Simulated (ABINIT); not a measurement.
# MgS (F-43m): G0W0 in ABINIT against the bands in the screening

Wanted: the cheapest bands in the screening that holds the gap of MgS (F-43m).

Method: LDA and many-body steps on it, plane waves, in ABINIT 10.8.3.

**1. The structure**

The structure is cubic, space group F-43m (No. 216). The conventional cell has a = 5.666 Å, b = 5.666 Å, c = 5.666 Å, α = 90.00°, β = 90.00°, γ = 90.00°. Nearest to Mg lie 4 S at 2.45 Å. Nearest to S lie 4 Mg at 2.45 Å. Farther neighbours and most contacts between anions are not listed.

Structure file:

```cif
data_structure
_symmetry_space_group_name_H-M 'P 1'
_symmetry_Int_Tables_number 1
_cell_length_a 4.0066
_cell_length_b 4.0066
_cell_length_c 4.0066
_cell_angle_alpha 60.000
_cell_angle_beta 60.000
_cell_angle_gamma 60.000
_cell_volume 45.48
loop_
_atom_site_label
_atom_site_type_symbol
_atom_site_fract_x
_atom_site_fract_y
_atom_site_fract_z
_atom_site_occupancy
Mg1 Mg 0.00000 0.00000 0.00000 1
S2 S 0.75000 0.75000 0.75000 1
```

The cell and positions are those that the Materials Project relaxed with its own functionals (PBE, PBE+U or r2SCAN), kept fixed. This is not the form that MgS usually takes at ambient conditions.

**2. Screening, 4×4×4 mesh, 16 bands, screening to 106.1 eV**

This step: ABINIT 10.8.3; RPA screening on LDA, plane waves, norm-conserving pseudopotentials.

The RPA dielectric matrix is built and inverted for each q.

Contents of run.abi:

```
acell 3*1.0 Angstrom
rprim 
  -0.000000000000 2.833120046800 2.833120046800
  2.833120046800 -0.000000000000 2.833120046800
  2.833120046800 2.833120046800 -0.000000000000
ntypat 2
znucl 12 16
natom 2
typat 1 2
xred 
  0.000000000000 0.000000000000 0.000000000000
  0.750000000000 0.750000000000 0.750000000000
pp_dirpath "pseudos"
pseudos "Mg.upf, S.upf"
ecut 38
ngkpt 4 4 4
nshiftk 1
shiftk 0 0 0
kptopt 1
chksymbreak 0
istwfk *1
occopt 1
irdwfk 1
optdriver 3
nband 16
ecuteps 3.9
inclvkb 2
awtr 1
symchi 1
indata_prefix "in"
outdata_prefix "out"
tmpdata_prefix "tmp"
```

Started as:

```console
> OMP_NUM_THREADS=1 mpirun -n 4 abinit run.abi > log
```

The program printed:

```text
.Version 10.8.3 of ABINIT. v10.8.2 released Aug 2026.

 Symmetries : space group F-4 3 m (#216); Bravais cF (face-center cubic)
[... echo of the input left out ...]
== DATASET  1 ==================================================================
-   mpi_nproc: 4, omp_nthreads: 1 (-1 if OMP is not activated)

--- !DatasetInfo
iteration_state: {dtset: 1, }
dimensions: {natom: 2, nkpt: 8, mband: 16, nsppol: 1, nspinor: 1, nspden: 1, mpw: 3479, }
cutoff_energies: {ecut:  38.0, pawecutdg:  -1.0, }
electrons: {nelect:   1.60000000E+01, charge:   0.00000000E+00, occopt:   1.00000000E+00, tsmear:   1.00000000E-02, }

 SCREENING: Calculation of the susceptibility and dielectric matrices

 Based on a program developped by R.W. Godby, V. Olevano, G. Onida, and L. Reining.
 Incorporated in ABINIT by V. Olevano, G.-M. Rignanese, and M. Torrent.
.Using double precision arithmetic ; gwpc =  8

[... cell and pseudopotentials left out ...]
--------------------------------------------------------------------------------

 ==== K-mesh for the wavefunctions ====
 Number of points in the irreducible wedge :     8
[... list of points left out ...]
 Together with 24 symmetry operations and time-reversal symmetry
 yields    64 points in the full Brillouin Zone.

 ==== Q-mesh for the screening function ====
 Number of points in the irreducible wedge :     8
[... list of points left out ...]
 Together with 24 symmetry operations and time-reversal symmetry
 yields    64 points in the full Brillouin Zone.

 setmesh: FFT mesh size selected  =    27x   27x   27
          total number of points  =        19683

 vcoul_init : cutoff-mode = AUXILIARY_FUNCTION
 q-points for optical limit:   1
     1)      0.000010    0.000020    0.000030

- screening: taking advantage of time-reversal symmetry
- Maximum band index for partially occupied states nbvw = 8
- Remaining bands to be divided among processors   nbcw = 8
- Number of bands treated by each node ~2

 Number of electrons calculated from density =   16.0000; Expected =   16.0000
 average of density, n =  0.052131
 r_s =    1.6606
 omega_plasma =   22.0244 [eV]

 calculating chi0 at frequencies [eV] :
  1    0.000000E+00    0.000000E+00
  2    0.000000E+00    2.202444E+01

--------------------------------------------------------------------------------
  q-point number  1        q = ( 0.000000, 0.000000, 0.000000) [r.l.u.]
--------------------------------------------------------------------------------
[... chi0 elements left out ...]
 For q-point:  0.000010 0.000020 0.000030
  dielectric constant =   4.3553
  dielectric constant without local fields =   5.1346

  Average fulfillment of the sum rule on Im[epsilon] for q-point    1 :     12.65  [%]
[... wings left out ...]
  q-point number  2        q = ( 0.250000, 0.000000, 0.000000) [r.l.u.]
--------------------------------------------------------------------------------
[... chi0 elements left out ...]
  Average fulfillment of the sum rule on Im[epsilon] for q-point    2 :     34.64  [%]

 [... 6 further q-points ...]
```

Elapsed: 2.5 s, on 4 MPI ranks of Arm Neoverse V2, shared host; peak memory 0.12 GiB.

This step gave:

| Property | Result |
| --- | --- |
| ε∞ with local fields, on this mesh, along the program's q direction | 4.355 |
| the same without local fields | 5.135 |
| plasma frequency | 22.02 eV |
| plane waves in the screening matrix | 113 |

Local fields lower ε∞ by 15 %. On a Γ-centred mesh this coarse the value itself is usually too large, while a short band sum pulls it down.

**3. 16 bands**

The self-energy is evaluated for the states that the input lists, and the levels follow from it, in one-shot runs by the linearised quasiparticle equation.

This step: G0W0 on LDA, plane waves, norm-conserving pseudopotentials.

run.abi: that of step 2 with these lines changed.

```diff
@@ -23,8 +23,15 @@
 irdwfk 1
-optdriver 3
-nband 16
+optdriver 4
+nband 26
+gwcalctyp 0
+ecutsigx 38
+symsigma 1
+nkptgw 1
+kptgw 
+  0.0000000000 0.0000000000 0.0000000000
+bdgw 
+  6 12
 ecuteps 3.9
-inclvkb 2
-awtr 1
-symchi 1
+irdscr 1
+ppmodel 1
 indata_prefix "in"
```

The program printed:

```text
.Version 10.8.3 of ABINIT. v10.8.2 released Aug 2026.

 Symmetries : space group F-4 3 m (#216); Bravais cF (face-center cubic)
[... echo of the input left out ...]
== DATASET  1 ==================================================================
-   mpi_nproc: 4, omp_nthreads: 1 (-1 if OMP is not activated)

--- !DatasetInfo
iteration_state: {dtset: 1, }
dimensions: {natom: 2, nkpt: 8, mband: 26, nsppol: 1, nspinor: 1, nspden: 1, mpw: 3479, }
cutoff_energies: {ecut:  38.0, pawecutdg:  -1.0, }
electrons: {nelect:   1.60000000E+01, charge:   0.00000000E+00, occopt:   1.00000000E+00, tsmear:   1.00000000E-02, }

 SIGMA: Calculation of the GW corrections

 Based on a program developped by R.W. Godby, V. Olevano, G. Onida, and L. Reining.
 Incorporated in ABINIT by V. Olevano, G.-M. Rignanese, and M. Torrent.
.Using double precision arithmetic ; gwpc =  8

[... cell and pseudopotentials left out ...]
--------------------------------------------------------------------------------

 ==== K-mesh for the wavefunctions ====
 Number of points in the irreducible wedge :     8
[... list of points left out ...]
 Together with 24 symmetry operations and time-reversal symmetry
 yields    64 points in the full Brillouin Zone.

 ==== Q-mesh for screening function ====
 Number of points in the irreducible wedge :     8
[... list of points left out ...]
 Together with 24 symmetry operations and time-reversal symmetry
 yields    64 points in the full Brillouin Zone.

 vcoul_init : cutoff-mode = AUXILIARY_FUNCTION
 q-points for optical limit:   1
     1)      0.000010    0.000020    0.000030
 setmesh: FFT mesh size selected  =    45x   45x   45
          total number of points  =        91125

 Number of electrons calculated from density =   16.0000; Expected =   16.0000
 average of density, n =  0.052131
 r_s =    1.6606
 omega_plasma =   22.0244 [eV]

 === KS Band Gaps ===
  >>>> For spin  1
   Minimum direct gap =   3.1654 [eV], located at k-point      :   0.0000  0.0000  0.0000
   Fundamental gap    =   3.1654 [eV], Top of valence bands at :   0.0000  0.0000  0.0000
                                       Bottom of conduction at :   0.0000  0.0000  0.0000
 SIGMA fundamental parameters:
 PLASMON POLE MODEL  1
 number of plane-waves for SigmaX                 3479
 number of plane-waves for SigmaC and W            113
 number of plane-waves for wavefunctions          3479
 number of bands                                    26
 number of independent spin polarizations            1
 number of spinorial components                      1
 number of k-points in IBZ                           8
 number of q-points in IBZ                           8
 number of symmetry operations                      24
 number of k-points in BZ                           64
 number of q-points in BZ                           64
 number of frequencies for dSigma/dE                 9
 frequency step for dSigma/dE [eV]                0.25
 number of omega for Sigma on real axis              0
 max omega for Sigma on real axis  [eV]           0.00
 zcut for avoiding poles [eV]                     0.10

 EPSILON^-1 parameters (SCR file):
 dimension of the eps^-1 matrix on file            113
 dimension of the eps^-1 matrix used               113
 number of plane-waves for wavefunctions          3479
 number of bands                                    16
 number of q-points in IBZ                           8
 number of frequencies                               2
 number of real frequencies                          1
 number of imag frequencies                          1

 matrix elements of self-energy operator (all in [eV])

 Perturbative Calculation

--- !SelfEnergy_ee
iteration_state: {dtset: 1, }
kpoint     : [   0.000,    0.000,    0.000, ]
spin       : 1
KS_gap     :    3.165
QP_gap     :    4.973
Delta_QP_KS:    1.808
data: !SigmaeeData |
     Band     E0 <VxcDFT>   SigX SigC(E0)      Z dSigC/dE  Sig(E)    E-E0       E
        6   1.305 -12.870 -16.221   2.572   0.779  -0.283 -13.477  -0.607   0.698
        7   1.305 -12.870 -16.221   2.572   0.779  -0.283 -13.477  -0.607   0.698
        8   1.305 -12.870 -16.221   2.572   0.779  -0.283 -13.477  -0.607   0.698
        9   4.470  -9.360  -5.069  -2.829   0.822  -0.217  -8.159   1.201   5.671
       10   9.041 -10.175  -4.841  -3.085   0.811  -0.233  -8.350   1.824  10.866
       11   9.041 -10.175  -4.841  -3.085   0.811  -0.233  -8.350   1.824  10.866
       12   9.041 -10.175  -4.841  -3.085   0.811  -0.233  -8.350   1.824  10.866

== END DATASET(S) ==============================================================
================================================================================

 -outvars: echo values of variables after computation  --------
           etotal      0.0000000000E+00
            nband          26
             nkpt           8
          spgroup         216
 [... the other variables as echoed above ...]

 Calculation completed.
```

Elapsed: 2.1 s, on 4 MPI ranks; peak memory 0.16 GiB; 8.2 s of CPU time.

This step gave:

```yaml
g0w0_gap_on_the_points_computed: 4.973 eV
starting_gap_on_the_mesh: 3.165 eV
k_of_the_valence_top: 0, 0, 0
k_of_the_conduction_bottom: 0, 0, 0
z_at_the_valence_top: 0.779
z_at_the_conduction_bottom: 0.822
least_direct_g0w0_gap_on_the_computed_points: 4.973 eV
```

The gap on the mesh goes from 3.17 eV to 4.97 eV, a correction of +1.81 eV.

**4. Screening, 4×4×4 mesh, 26 bands, screening to 106.1 eV**

This step: RPA screening on LDA, plane waves, norm-conserving pseudopotentials.

run.abi: that of step 3 with these lines changed.

```diff
@@ -23,15 +23,8 @@
 irdwfk 1
-optdriver 4
+optdriver 3
 nband 26
-gwcalctyp 0
-ecutsigx 38
-symsigma 1
-nkptgw 1
-kptgw 
-  0.0000000000 0.0000000000 0.0000000000
-bdgw 
-  6 12
 ecuteps 3.9
-irdscr 1
-ppmodel 1
+inclvkb 2
+awtr 1
+symchi 1
 indata_prefix "in"
```

The program printed:

```text
.Version 10.8.3 of ABINIT. v10.8.2 released Aug 2026.

 Symmetries : space group F-4 3 m (#216); Bravais cF (face-center cubic)
[... echo of the input left out ...]
== DATASET  1 ==================================================================
-   mpi_nproc: 4, omp_nthreads: 1 (-1 if OMP is not activated)

--- !DatasetInfo
iteration_state: {dtset: 1, }
dimensions: {natom: 2, nkpt: 8, mband: 26, nsppol: 1, nspinor: 1, nspden: 1, mpw: 3479, }
cutoff_energies: {ecut:  38.0, pawecutdg:  -1.0, }
electrons: {nelect:   1.60000000E+01, charge:   0.00000000E+00, occopt:   1.00000000E+00, tsmear:   1.00000000E-02, }

 SCREENING: Calculation of the susceptibility and dielectric matrices

 Based on a program developped by R.W. Godby, V. Olevano, G. Onida, and L. Reining.
 Incorporated in ABINIT by V. Olevano, G.-M. Rignanese, and M. Torrent.
.Using double precision arithmetic ; gwpc =  8

[... cell and pseudopotentials left out ...]
--------------------------------------------------------------------------------

 ==== K-mesh for the wavefunctions ====
 Number of points in the irreducible wedge :     8
[... list of points left out ...]
 Together with 24 symmetry operations and time-reversal symmetry
 yields    64 points in the full Brillouin Zone.

 ==== Q-mesh for the screening function ====
 Number of points in the irreducible wedge :     8
[... list of points left out ...]
 Together with 24 symmetry operations and time-reversal symmetry
 yields    64 points in the full Brillouin Zone.

 setmesh: FFT mesh size selected  =    27x   27x   27
          total number of points  =        19683

 vcoul_init : cutoff-mode = AUXILIARY_FUNCTION
 q-points for optical limit:   1
     1)      0.000010    0.000020    0.000030

- screening: taking advantage of time-reversal symmetry
- Maximum band index for partially occupied states nbvw = 8
- Remaining bands to be divided among processors   nbcw = 18
- Number of bands treated by each node ~4

 Number of electrons calculated from density =   16.0000; Expected =   16.0000
 average of density, n =  0.052131
 r_s =    1.6606
 omega_plasma =   22.0244 [eV]

 calculating chi0 at frequencies [eV] :
  1    0.000000E+00    0.000000E+00
  2    0.000000E+00    2.202444E+01

--------------------------------------------------------------------------------
  q-point number  1        q = ( 0.000000, 0.000000, 0.000000) [r.l.u.]
--------------------------------------------------------------------------------
[... chi0 elements left out ...]
 For q-point:  0.000010 0.000020 0.000030
  dielectric constant =   4.3850
  dielectric constant without local fields =   5.1683

  Average fulfillment of the sum rule on Im[epsilon] for q-point    1 :     27.18  [%]
[... wings left out ...]
  q-point number  2        q = ( 0.250000, 0.000000, 0.000000) [r.l.u.]
--------------------------------------------------------------------------------
[... chi0 elements left out ...]
  Average fulfillment of the sum rule on Im[epsilon] for q-point    2 :     43.24  [%]

 [... 6 further q-points ...]
```

Elapsed: 3.6 s, on 4 MPI ranks; peak memory 0.46 GiB.

This step gave:

```yaml
eps_infinity_with_local_fields_on_this_mesh_along_the_program_s_q_direction: 4.385
the_same_without_local_fields: 5.168
plasma_frequency: 22.02 eV
plane_waves_in_the_screening_matrix: 113
```

(Continued in part 2 of 2.)

[Paths, hosts, dates, memory and timing lines, banners, echoed tables and standing remarks are left out of the program output.]

[Logs are printed without paths, hosts, clocks, repeated set-up lines and the standing remarks that a program may print on its own settings, such as how far it seeks lower states.]

[Runs of the session that timed out or met a known fault of the program may be left out.]

[Hosts, paths, dates, database ids (printed as entryN), source tags and the programs' standing remarks are cut or masked in the printed files.]

[G0W0 gaps are taken among the corrected bands and points alone; a level outside them can change the order at an edge.]

[Where the unnamed code stands beside ABINIT at settings called matched, ABINIT's density can come from a denser mesh and the files from another edition; pairs whose starting gaps differed by over 0.03 eV were left out, so agreement reads better than it is.]
